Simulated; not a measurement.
# Charge state −1 of H_O in SiO2 (P3_221)

Aim: the structure, spin and electronic states of H_O in SiO2 (P3_221) with charge −1. The model is a cell of 72 host atoms with 1 O taken out and 1 H put in.

Calculated with an electronic-structure code; plane-wave PAW DFT, PBEsol and r2SCAN; relaxation and single points of a defect supercell at fixed charge in a uniform background.

### Step 1. Starting point

The cell holds 72 atoms: 24 Si, 47 O and 1 H. Cell: a = 9.896 Å, b = 9.896 Å, c = 10.882 Å, α = 90.0°, β = 90.0°, γ = 120.0°. It derives from SiO2 (space group P3_221). Nearest the centre at fractional (0.294, 0.427, 0.441): H5 at 0.00 Å, Si11 at 1.62 Å, Si21 at 1.62 Å, O17 at 2.63 Å, O25 at 2.64 Å, O7 at 2.64 Å, O27 at 2.65 Å, O15 at 2.67 Å. The cell carries charge −1.

Screening for the image-charge correction: ε∞ = (2.49, 2.49, 2.52), ε0 = (4.62, 4.62, 4.85), from a response run on this crystal (DFPT, PBEsol) at that run's own cell.

The cell's shortest repeat is 9.9 Å.

### Step 2. Relaxing the atoms, PBEsol

Each atom starts 0.05 Å or so off its site in a random direction. Forces are taken at one point at (¼, ¼, ¼). The cell holds 1 electron more than the neutral one, with a uniform background that keeps it neutral on the whole.

qm1.relax/input.yaml reads:

```yaml
crystal:
  lattice:
    - [9.89597334, 0.0, 0.0]
    - [-4.94798667, 8.57016431, 0.0]
    - [0.0, 0.0, 10.88247842]
  atoms:
    - { symbol: Si, position: [0.0, 0.23518716, 0.16666667] }
    - { symbol: Si, position: [0.26481284, 0.26481284, 0.0] }
    - { symbol: Si, position: [0.23518716, 0.0, 0.33333333] }
    - { symbol: O, position: [0.0728039, 0.36653248, 0.27390324] }
    - { symbol: H, position: [0.29372858, 0.4271961, 0.44056991] }
    - { symbol: O, position: [0.13346752, 0.20627142, 0.10723658] }
    - { symbol: O, position: [0.20627142, 0.13346752, 0.39276342] }
    - { symbol: O, position: [0.4271961, 0.29372858, 0.05943009] }
    - { symbol: O, position: [0.36653248, 0.0728039, 0.22609676] }
    - { symbol: Si, position: [0.0, 0.23518716, 0.66666667] }
    - { symbol: Si, position: [0.26481284, 0.26481284, 0.5] }
    - { symbol: Si, position: [0.23518716, 0.0, 0.83333333] }
    - { symbol: O, position: [0.0728039, 0.36653248, 0.77390324] }
    - { symbol: O, position: [0.29372858, 0.4271961, 0.94056991] }
    - { symbol: O, position: [0.13346752, 0.20627142, 0.60723658] }
    - { symbol: O, position: [0.20627142, 0.13346752, 0.89276342] }
    - { symbol: O, position: [0.4271961, 0.29372858, 0.55943009] }
    - { symbol: O, position: [0.36653248, 0.0728039, 0.72609676] }
    - { symbol: Si, position: [0.0, 0.73518716, 0.16666667] }
    - { symbol: Si, position: [0.26481284, 0.76481284, 0.0] }
    - { symbol: Si, position: [0.23518716, 0.5, 0.33333333] }
    - { symbol: O, position: [0.0728039, 0.86653248, 0.27390324] }
    - { symbol: O, position: [0.29372858, 0.9271961, 0.44056991] }
    - { symbol: O, position: [0.13346752, 0.70627142, 0.10723658] }
    - { symbol: O, position: [0.20627142, 0.63346752, 0.39276342] }
    - { symbol: O, position: [0.4271961, 0.79372858, 0.05943009] }
    - { symbol: O, position: [0.36653248, 0.5728039, 0.22609676] }
    - { symbol: Si, position: [0.0, 0.73518716, 0.66666667] }
    - { symbol: Si, position: [0.26481284, 0.76481284, 0.5] }
    - { symbol: Si, position: [0.23518716, 0.5, 0.83333333] }
    - { symbol: O, position: [0.0728039, 0.86653248, 0.77390324] }
    - { symbol: O, position: [0.29372858, 0.9271961, 0.94056991] }
    - { symbol: O, position: [0.13346752, 0.70627142, 0.60723658] }
    - { symbol: O, position: [0.20627142, 0.63346752, 0.89276342] }
    - { symbol: O, position: [0.4271961, 0.79372858, 0.55943009] }
    - { symbol: O, position: [0.36653248, 0.5728039, 0.72609676] }
    - { symbol: Si, position: [0.5, 0.23518716, 0.16666667] }
    - { symbol: Si, position: [0.76481284, 0.26481284, 0.0] }
    - { symbol: Si, position: [0.73518716, 0.0, 0.33333333] }
    - { symbol: O, position: [0.5728039, 0.36653248, 0.27390324] }
    - { symbol: O, position: [0.79372858, 0.4271961, 0.44056991] }
    - { symbol: O, position: [0.63346752, 0.20627142, 0.10723658] }
    - { symbol: O, position: [0.70627142, 0.13346752, 0.39276342] }
    - { symbol: O, position: [0.9271961, 0.29372858, 0.05943009] }
    - { symbol: O, position: [0.86653248, 0.0728039, 0.22609676] }
    - { symbol: Si, position: [0.5, 0.23518716, 0.66666667] }
    - { symbol: Si, position: [0.76481284, 0.26481284, 0.5] }
    - { symbol: Si, position: [0.73518716, 0.0, 0.83333333] }
    - { symbol: O, position: [0.5728039, 0.36653248, 0.77390324] }
    - { symbol: O, position: [0.79372858, 0.4271961, 0.94056991] }
    - { symbol: O, position: [0.63346752, 0.20627142, 0.60723658] }
    - { symbol: O, position: [0.70627142, 0.13346752, 0.89276342] }
    - { symbol: O, position: [0.9271961, 0.29372858, 0.55943009] }
    - { symbol: O, position: [0.86653248, 0.0728039, 0.72609676] }
    - { symbol: Si, position: [0.5, 0.73518716, 0.16666667] }
    - { symbol: Si, position: [0.76481284, 0.76481284, 0.0] }
    - { symbol: Si, position: [0.73518716, 0.5, 0.33333333] }
    - { symbol: O, position: [0.5728039, 0.86653248, 0.27390324] }
    - { symbol: O, position: [0.79372858, 0.9271961, 0.44056991] }
    - { symbol: O, position: [0.63346752, 0.70627142, 0.10723658] }
    - { symbol: O, position: [0.70627142, 0.63346752, 0.39276342] }
    - { symbol: O, position: [0.9271961, 0.79372858, 0.05943009] }
    - { symbol: O, position: [0.86653248, 0.5728039, 0.22609676] }
    - { symbol: Si, position: [0.5, 0.73518716, 0.66666667] }
    - { symbol: Si, position: [0.76481284, 0.76481284, 0.5] }
    - { symbol: Si, position: [0.73518716, 0.5, 0.83333333] }
    - { symbol: O, position: [0.5728039, 0.86653248, 0.77390324] }
    - { symbol: O, position: [0.79372858, 0.9271961, 0.94056991] }
    - { symbol: O, position: [0.63346752, 0.70627142, 0.60723658] }
    - { symbol: O, position: [0.70627142, 0.63346752, 0.89276342] }
    - { symbol: O, position: [0.9271961, 0.79372858, 0.55943009] }
    - { symbol: O, position: [0.86653248, 0.5728039, 0.72609676] }
  host:
    repeats: [2, 2, 2]
    atoms:
      - { symbol: Si, position: [0.0, 0.47037431, 0.33333333] }
      - { symbol: Si, position: [0.52962569, 0.52962569, 0.0] }
      # ... 7 more atoms of the perfect host
total_charge: -1
basis:
  ecutwfc: 420
  xc_grid: 2
hamiltonian:
  xc: pbesol
kpoints:
  mp_grid: { grid: [1, 1, 1], shift: [0.25, 0.25, 0.25] }
scf:
  occupations: { method: fixed }
  max_iter: 80
output:
  forces: true
  charged_corrections:
    epsilon: [2.49, 2.49, 2.52]
    static_epsilon: [4.62, 4.62, 4.85]
    defect_position: [0.293451, 0.427731, 0.440576]
relax:
  f_tol: 0.02
  max_steps: 80
  random_displacement: { amplitude: 0.05, seed: 2069 }
checkpoint:
  write: "../qm1.relax.run"
  compress: false
  write_wavefunctions: true
  write_every: 100000
```

On the command line:

```console
> dft run input.yaml --threads 8 --pin off --max-ram 22609MiB --backend cpu --events-out ev --progress --plain --runs-dir out
```

Numbers of over 12 decimals in the logs are rounded to 6 here.

Output:

```text
[... repeated set-up lines and file paths are left out, and long positions are rounded to six places ...]
Engine: dft, aarch64-unknown-linux-gnu
Pseudopotentials: kind: paw
Pseudopotential: Si, paw, valence charge 4, recommended cutoff 420 eV (normal), Si.paw
Pseudopotential: O, paw, valence charge 6, recommended cutoff 420 eV (normal), O.paw
Pseudopotential: H, paw, valence charge 1, recommended cutoff 420 eV (normal), H.paw
Functional definition: PBEsol
  exchange = pbesol_x
  correlation = pbesol_c
Crystal: 72 atoms, lattice volume = 922.944 Å³
Basis set: ecut = 420 eV, 18049 PW (Γ), exchange–correlation on 144×144×150 points (8 copies of the dense FFT grid, shifted against one another)
Bands: 262, of which v1, the nominal top of the filled ones, is band 190 counted from 1 (189 counted from 0)
Symmetry: 1 space group operations
k-points: 1
Non-local potential: Si, projectors of the file, l = 0: 2, l = 1: 2, l = 2: 2
Non-local potential: O, projectors of the file, l = 0: 2, l = 1: 2, l = 2: 1
Non-local potential: H, projectors of the file, l = 0: 2, l = 1: 1
PAW form: soft (Blöchl's): semilocal exchange-correlation on the pseudo side does not see the compensation charge
PAW frozen core: Si, regenerated for the run's functional, and the local potential with it (the file was generated under x = pbe(κ = 0.804, μ = 0.219515), c = pbe(β = 0.066725))
PAW frozen core: O, regenerated for the run's functional, and the local potential with it (the file was generated under x = pbe(κ = 0.804, μ = 0.219515), c = pbe(β = 0.066725))
PAW one-centre angular grid: Si, 110 points (default); XC on 64 Gauss nodes
PAW one-centre angular grid: O, 110 points (default); XC on 64 Gauss nodes
PAW one-centre angular grid: H, 110 points (default); XC on 64 Gauss nodes
Initial density: superposition of atomic densities (neutral atoms scaled as one to the charged cell's electrons: chi_scale 0, normalization atom), corrected by the library's trained network
Initial wavefunctions: pseudopotential atomic-orbital guess
Functional: x = pbesol(κ = 0.804, μ = 0.123457), c = pbesol(β = 0.046)
SCF iter   1: F=—  HF=-41360.817553 eV  |F-HF|=—  |Δ(HF+E_count)|=         —  Δρ=2.37e-2  dr2=9.03e0  ethr=1.77e-3  ⟨swp⟩=5.0  Hψ=952  notcnv=0  defer=70
preconditioner: auto → Resta (q_TF=auto, 2.353 Å⁻¹)  ε∞=3.1  [insulator: Δε(μ)=2.152 eV  Ē_g=16.429 eV  n_scr=212 (ndim 8)  ℏωp=23.8 eV  f_vac=0.114  ε∞_Penn≈3.1]
SCF iter   2: F=—  HF=-41358.221652 eV  |F-HF|=—  |Δ(HF+E_count)|=    2.60e0  Δρ=7.69e-3  dr2=1.40e0  ethr=1.77e-3  ⟨swp⟩=3.0  Hψ=420  notcnv=0  defer=70
SCF iter   3: F=—  HF=-41357.815529 eV  |F-HF|=—  |Δ(HF+E_count)|=   4.06e-1  Δρ=3.08e-3  dr2=1.19e-1  ethr=3.70e-4  ⟨swp⟩=3.0  Hψ=371  notcnv=0  defer=70
SCF iter   4: F=—  HF=-41357.791000 eV  |F-HF|=—  |Δ(HF+E_count)|=   2.45e-2  Δρ=1.49e-3  dr2=2.68e-2  ethr=3.13e-5  ⟨swp⟩=2.0  Hψ=406  notcnv=0  defer=70
SCF iter   5: F=—  HF=-41357.791474 eV  |F-HF|=—  |Δ(HF+E_count)|=   4.74e-4  Δρ=7.73e-4  dr2=1.35e-2  ethr=7.05e-6  ⟨swp⟩=2.0  Hψ=338  notcnv=0  defer=70
SCF iter   6: F=—  HF=-41357.789482 eV  |F-HF|=—  |Δ(HF+E_count)|=   1.99e-3  Δρ=2.52e-4  dr2=7.44e-4  ethr=3.56e-6  ⟨swp⟩=2.0  Hψ=342  notcnv=0  defer=70
SCF iter   7: F=—  HF=-41357.788503 eV  |F-HF|=—  |Δ(HF+E_count)|=   9.79e-4  Δρ=1.13e-4  dr2=2.18e-4  ethr=1.96e-7  ⟨swp⟩=2.0  Hψ=363  notcnv=0  defer=70
SCF iter   8: F=—  HF=-41357.788516 eV  |F-HF|=—  |Δ(HF+E_count)|=   1.31e-5  Δρ=3.68e-5  dr2=2.44e-5  ethr=5.73e-8  ⟨swp⟩=2.0  Hψ=340  notcnv=0  defer=70
SCF iter   9: F=-41357.788521 eV  HF=-41357.788520 eV  |F-HF|=7.79e-7  |Δ(HF+E_count)|=   4.53e-6  Δρ=1.18e-5  dr2=1.72e-6  ethr=2.63e-9  ⟨swp⟩=5.0  Hψ=748  notcnv=0
SCF 1 converged in 9 iterations: F = -41357.788521 eV  dr2 = 1.72e-6
  greatest PAW one-centre occupation: 0.870 electrons in one spin orbital (limit 2), on the O atom at site 26 (counted from 0), in its partial waves of l = 0
relax step   1: F+E_penalty+E_count = -41357.78852116 eV  Δ(F+E_penalty+E_count) = +0.000e0 eV  max|allowed force component| = 3.656e0 eV/Å  Δτ_max = 0.0000 Å  (9 SCF iters, dr2 threshold 1.00e-5 eV, accepted)
[... the SCF cycles and remarks between the steps are left out from here to the last step ...]
relax step   2: F+E_penalty+E_count = -41360.17463629 eV  Δ(F+E_penalty+E_count) = -2.386e0 eV  max|allowed force component| = 2.329e0 eV/Å  Δτ_max = 0.1301 Å  (6 SCF iters, dr2 threshold 1.00e-4 eV, accepted)
relax step   3: F+E_penalty+E_count = -41361.97286747 eV  Δ(F+E_penalty+E_count) = -1.798e0 eV  max|allowed force component| = 6.868e-1 eV/Å  Δτ_max = 0.1946 Å  (7 SCF iters, dr2 threshold 1.00e-4 eV, accepted)
relax step   4: F+E_penalty+E_count = -41362.24699690 eV  Δ(F+E_penalty+E_count) = -2.741e-1 eV  max|allowed force component| = 5.767e-1 eV/Å  Δτ_max = 0.2000 Å  (6 SCF iters, dr2 threshold 4.10e-5 eV, accepted)
relax step   5: F+E_penalty+E_count = -41362.40996102 eV  Δ(F+E_penalty+E_count) = -1.630e-1 eV  max|allowed force component| = 4.828e-1 eV/Å  Δτ_max = 0.1450 Å  (6 SCF iters, dr2 threshold 2.89e-5 eV, accepted)
relax step   6: F+E_penalty+E_count = -41362.47873509 eV  Δ(F+E_penalty+E_count) = -6.877e-2 eV  max|allowed force component| = 3.632e-1 eV/Å  Δτ_max = 0.0702 Å  (5 SCF iters, dr2 threshold 1.00e-4 eV, accepted)
relax step   7: F+E_penalty+E_count = -41362.56224412 eV  Δ(F+E_penalty+E_count) = -8.351e-2 eV  max|allowed force component| = 5.207e-1 eV/Å  Δτ_max = 0.1950 Å  (5 SCF iters, dr2 threshold 7.46e-5 eV, accepted)
relax step   8: F+E_penalty+E_count = -41362.59123719 eV  Δ(F+E_penalty+E_count) = -2.899e-2 eV  max|allowed force component| = 3.696e-1 eV/Å  Δτ_max = 0.0440 Å  (5 SCF iters, dr2 threshold 1.00e-4 eV, accepted)
relax step   9: F+E_penalty+E_count = -41362.60364718 eV  Δ(F+E_penalty+E_count) = -1.241e-2 eV  max|allowed force component| = 2.504e-1 eV/Å  Δτ_max = 0.0690 Å  (5 SCF iters, dr2 threshold 6.88e-5 eV, accepted)
relax step  10: F+E_penalty+E_count = -41362.61906115 eV  Δ(F+E_penalty+E_count) = -1.541e-2 eV  max|allowed force component| = 2.495e-1 eV/Å  Δτ_max = 0.1587 Å  (5 SCF iters, dr2 threshold 2.88e-5 eV, accepted)
relax step  11: F+E_penalty+E_count = -41362.63041842 eV  Δ(F+E_penalty+E_count) = -1.136e-2 eV  max|allowed force component| = 1.073e-1 eV/Å  Δτ_max = 0.0934 Å  (5 SCF iters, dr2 threshold 2.86e-5 eV, accepted)
relax step  12: F+E_penalty+E_count = -41362.65690425 eV  Δ(F+E_penalty+E_count) = -2.649e-2 eV  max|allowed force component| = 1.882e-1 eV/Å  Δτ_max = 0.1947 Å  (7 SCF iters, dr2 threshold 2.13e-6 eV, accepted)
[...]
relax step  19: F+E_penalty+E_count = -41363.54906211 eV  Δ(F+E_penalty+E_count) = -1.407e-1 eV  max|allowed force component| = 5.790e-1 eV/Å  Δτ_max = 0.1940 Å  (6 SCF iters, dr2 threshold 1.00e-4 eV, accepted)
relax step  20: F+E_penalty+E_count = -41363.65597035 eV  Δ(F+E_penalty+E_count) = -1.069e-1 eV  max|allowed force component| = 3.319e-1 eV/Å  Δτ_max = 0.1946 Å  (5 SCF iters, dr2 threshold 1.00e-4 eV, accepted)
relax step  21: F+E_penalty+E_count = -41363.68586685 eV  Δ(F+E_penalty+E_count) = -2.990e-2 eV  max|allowed force component| = 4.809e-1 eV/Å  Δτ_max = 0.2000 Å  (6 SCF iters, dr2 threshold 3.62e-5 eV, accepted)
relax step  22: F+E_penalty+E_count = -41363.71825191 eV  Δ(F+E_penalty+E_count) = -3.239e-2 eV  max|allowed force component| = 1.622e-1 eV/Å  Δτ_max = 0.0589 Å  (5 SCF iters, dr2 threshold 7.60e-5 eV, accepted)
relax step  23: F+E_penalty+E_count = -41363.72165929 eV  Δ(F+E_penalty+E_count) = -3.407e-3 eV  max|allowed force component| = 1.146e-1 eV/Å  Δτ_max = 0.0250 Å  (5 SCF iters, dr2 threshold 3.00e-6 eV, accepted)
relax step  24: F+E_penalty+E_count = -41363.72512027 eV  Δ(F+E_penalty+E_count) = -3.461e-3 eV  max|allowed force component| = 6.055e-2 eV/Å  Δτ_max = 0.0225 Å  (5 SCF iters, dr2 threshold 1.49e-6 eV, accepted)
relax step  25: F+E_penalty+E_count = -41363.72353843 eV  Δ(F+E_penalty+E_count) = +1.582e-3 eV  max|allowed force component| = 7.519e-2 eV/Å  Δτ_max = 0.0604 Å  (7 SCF iters, dr2 threshold 1.02e-6 eV, rejected (line search))
relax step  26: F+E_penalty+E_count = -41363.72782077 eV  Δ(F+E_penalty+E_count) = -2.701e-3 eV  max|allowed force component| = 2.213e-2 eV/Å  Δτ_max = 0.0291 Å  (8 SCF iters, accepted)
relax step  27: F+E_penalty+E_count = -41363.72594007 eV  Δ(F+E_penalty+E_count) = +1.881e-3 eV  max|allowed force component| = 1.246e-1 eV/Å  Δτ_max = 0.0369 Å  (8 SCF iters, rejected (line search))
relax step  28: F+E_penalty+E_count = -41363.72812124 eV  Δ(F+E_penalty+E_count) = -3.005e-4 eV  max|allowed force component| = 9.466e-2 eV/Å  Δτ_max = 0.0185 Å  (7 SCF iters, accepted)
relax step  29: F+E_penalty+E_count = -41363.72862764 eV  Δ(F+E_penalty+E_count) = -5.064e-4 eV  max|allowed force component| = 3.085e-2 eV/Å  Δτ_max = 0.0174 Å  (5 SCF iters, dr2 threshold 1.20e-6 eV, accepted)
relax step  30: F+E_penalty+E_count = -41363.72875176 eV  Δ(F+E_penalty+E_count) = -1.241e-4 eV  max|allowed force component| = 3.217e-2 eV/Å  Δτ_max = 0.0120 Å  (6 SCF iters, accepted)
SCF iter   1: F=—  HF=-41363.730083 eV  |F-HF|=—  |Δ(HF+E_count)|=         —  Δρ=1.73e-4  dr2=1.91e-4  ethr=5.22e-7  ⟨swp⟩=5.0  Hψ=519  notcnv=0  defer=70
SCF iter   2: F=—  HF=-41363.730038 eV  |F-HF|=—  |Δ(HF+E_count)|=   4.56e-5  Δρ=9.08e-5  dr2=5.05e-5  ethr=5.02e-8  ⟨swp⟩=2.0  Hψ=367  notcnv=0  defer=65
SCF iter   3: F=—  HF=-41363.728890 eV  |F-HF|=—  |Δ(HF+E_count)|=   1.15e-3  Δρ=2.81e-5  dr2=5.17e-6  ethr=1.33e-8  ⟨swp⟩=2.0  Hψ=345  notcnv=0  defer=65
SCF iter   4: F=—  HF=-41363.728889 eV  |F-HF|=—  |Δ(HF+E_count)|=   1.20e-6  Δρ=6.44e-6  dr2=2.81e-7  ethr=1.36e-9  ⟨swp⟩=2.0  Hψ=373  notcnv=0  defer=65
SCF iter   5: F=-41363.728889 eV  HF=-41363.728889 eV  |F-HF|=5.79e-9  |Δ(HF+E_count)|=   7.30e-8  Δρ=2.00e-6  dr2=3.25e-8  ethr=2.63e-11  ⟨swp⟩=4.0  Hψ=787  notcnv=0
SCF 31 converged in 5 iterations: F = -41363.728889 eV  dr2 = 3.25e-8
relax step  31: F+E_penalty+E_count = -41363.72888868 eV  Δ(F+E_penalty+E_count) = -1.369e-4 eV  max|allowed force component| = 8.251e-3 eV/Å  Δτ_max = 0.0048 Å  (5 SCF iters, accepted)
NSCF: frozen V_eff on 1 k-points
the band table was solved once a step of the walk had ended and its energy, with any forces and stress, was formed, with the checks that follow a solve (1412 applications of the Hamiltonian). They found nothing against the state; [...]
SCF converged after 5 iterations
Free energy (F): -41363.728889 eV
Harris-Foulkes:  -41363.728889 eV  (|F-HF|=5.79e-9)
Internal energy: -41363.728889 eV  (E = F + TS)
E sigma→0 (E₀):  -41363.728889 eV
Fermi energy:    4.832620 eV
--- Per-component energies (eV) ---
  E_band       = -1692.993066
  E_kinetic    = 9461.945988
  E_local      = -23408.506919  (includes V_loc(G=0)·N_el)
  E_nonlocal   = 2858.560144
  E_hartree    = 8384.234002
  E_xc         = -4779.396139
  E_vxc        = -5574.295293  (∫ρ·V_xc dr)
  E_paw        = -19187.735586  (= ΣΔE_a)
  E_vpaw       = -1799.279840  (= ΣTr[D̂ρ^β])
  E_aug_tail   = 0.120404  (compensation charges beyond the density's cutoff)
  E_ewald      = -14695.366769
  E_core_change = 2.415987  (= ΣΔE_core)
  E_smearing   = -0.000000  (= −TS)
  E_closure    = -0.000000  (closes the sum)
  E_deformation_potential = -11.621206  (in the stress; not in F)
  Σ components = -41363.728889   (vs F -41363.728889, Δ=0.00e0)
--- Forces (eV/Å), atoms counted from 1 ---
  atom   1  Si    -0.00209903    -0.00234298    -0.00454631
  atom   2  Si    -0.00152935    -0.00066297     0.00094894
  [... 1 atom left out ...]
  atom   4  O     -0.00047676    -0.00062808    -0.00008355
  atom   5  H      0.00059321    -0.00173289     0.00048846
  [... 1 atom left out ...]
  atom   7  O      0.00025075     0.00070812    -0.00096600
  [... 3 atoms left out ...]
  atom  11  Si     0.00825173    -0.00440510     0.00583130
  [... 3 atoms left out ...]
  atom  15  O     -0.00219078     0.00074872    -0.00037358
  [... 1 atom left out ...]
  atom  17  O      0.00502718    -0.00237299     0.00503115
  [... 3 atoms left out ...]
  atom  21  Si    -0.00123637     0.00400736    -0.00120730
  [... 3 atoms left out ...]
  atom  25  O     -0.00274665     0.00308772     0.00309652
  [... 1 atom left out ...]
  atom  27  O      0.00131077     0.00189259    -0.00186279
  [... 8 atoms left out ...]
  atom  36  O      0.00057283     0.00011225    -0.00191453
  [... 36 atoms left out ...]
  max |Σ_I F_I| component: 2.53e-5 eV/Å
--- Charged-cell corrections in eV (Makov–Payne, q = -1.000 e, ε = [4.620, 4.620, 4.850]) ---
  F (periodic)     = -41363.728889  (uncorrected; the corrections below are reported, never added to it)
  E_corr1          = +0.447357  (monopole, q²α_M/2ε̄L, of the cell on which ε is isotropic)
  F Makov-Payne    = -41363.281532  (F + E_corr1; no measured alignment; for a localised charge, not one spread in a band: unchecked)
  no potential alignment in this run, which stands beside a crystal: run the host's input off dft write-host-input, and read the two finished runs by dft place-levels (neither reads a slab, a wire or a sheet, whose cell leaves a vacuum)
--- Band table (eV) ---
  k-point 0: bands = ["-16.9431", "-16.8157", "-16.7524", "-16.7203", [... 254 left out ...] "13.8783", "13.9258", "13.9826", "14.0127"]
--- Relaxed structure (31 steps of the walk, 29 accepted, 0 SCFs on fresh bases) ---
  F+E_penalty+E_count = -41363.72888868 eV   max|allowed force component| = 8.251e-3 eV/Å
  atoms:
    - { symbol: Si, position: [0.010477, 0.247280, 0.178834] }
    - { symbol: Si, position: [0.261813, 0.262752, 0.000627] }
    [... 1 atom left out ...]
    - { symbol: O, position: [0.094734, 0.362122, 0.291226] }
    - { symbol: H, position: [0.433602, 0.597959, 0.424203] }
    [... 1 atom left out ...]
    - { symbol: O, position: [0.203504, 0.118315, 0.396296] }
    [... 3 atoms left out ...]
    - { symbol: Si, position: [0.254865, 0.275457, 0.480531] }
    [... 3 atoms left out ...]
    - { symbol: O, position: [0.123840, 0.210210, 0.593462] }
    [... 1 atom left out ...]
    - { symbol: O, position: [0.415818, 0.307766, 0.555917] }
    [... 3 atoms left out ...]
    - { symbol: Si, position: [0.275081, 0.494409, 0.361004] }
    [... 3 atoms left out ...]
    - { symbol: O, position: [0.197412, 0.598821, 0.419913] }
    [... 1 atom left out ...]
    - { symbol: O, position: [0.357927, 0.562190, 0.219600] }
    [... 8 atoms left out ...]
    - { symbol: O, position: [0.369716, 0.574503, 0.724101] }
    [... 36 atoms left out ...]
```

Elapsed: 2.7 min, on 8 threads of Arm Neoverse V2, shared host; peak memory 1.6 GiB; 19 min of CPU time.

(Continued in part 2 of 2.)

[Logs are printed without paths, hosts, clocks, repeated set-up lines and the standing remarks that a program may print on its own settings, such as how far it seeks lower states.]

[Hosts, paths, dates, database ids (printed as entryN), source tags and the programs' standing remarks are cut or masked in the printed files.]

[A defect's name tells the site on which it was built; relaxed atoms can leave that site.]

[For some hosts the program warned that the k-mesh of the response run may be too coarse for force constants and the static dielectric constant; such warnings are not shown here.]
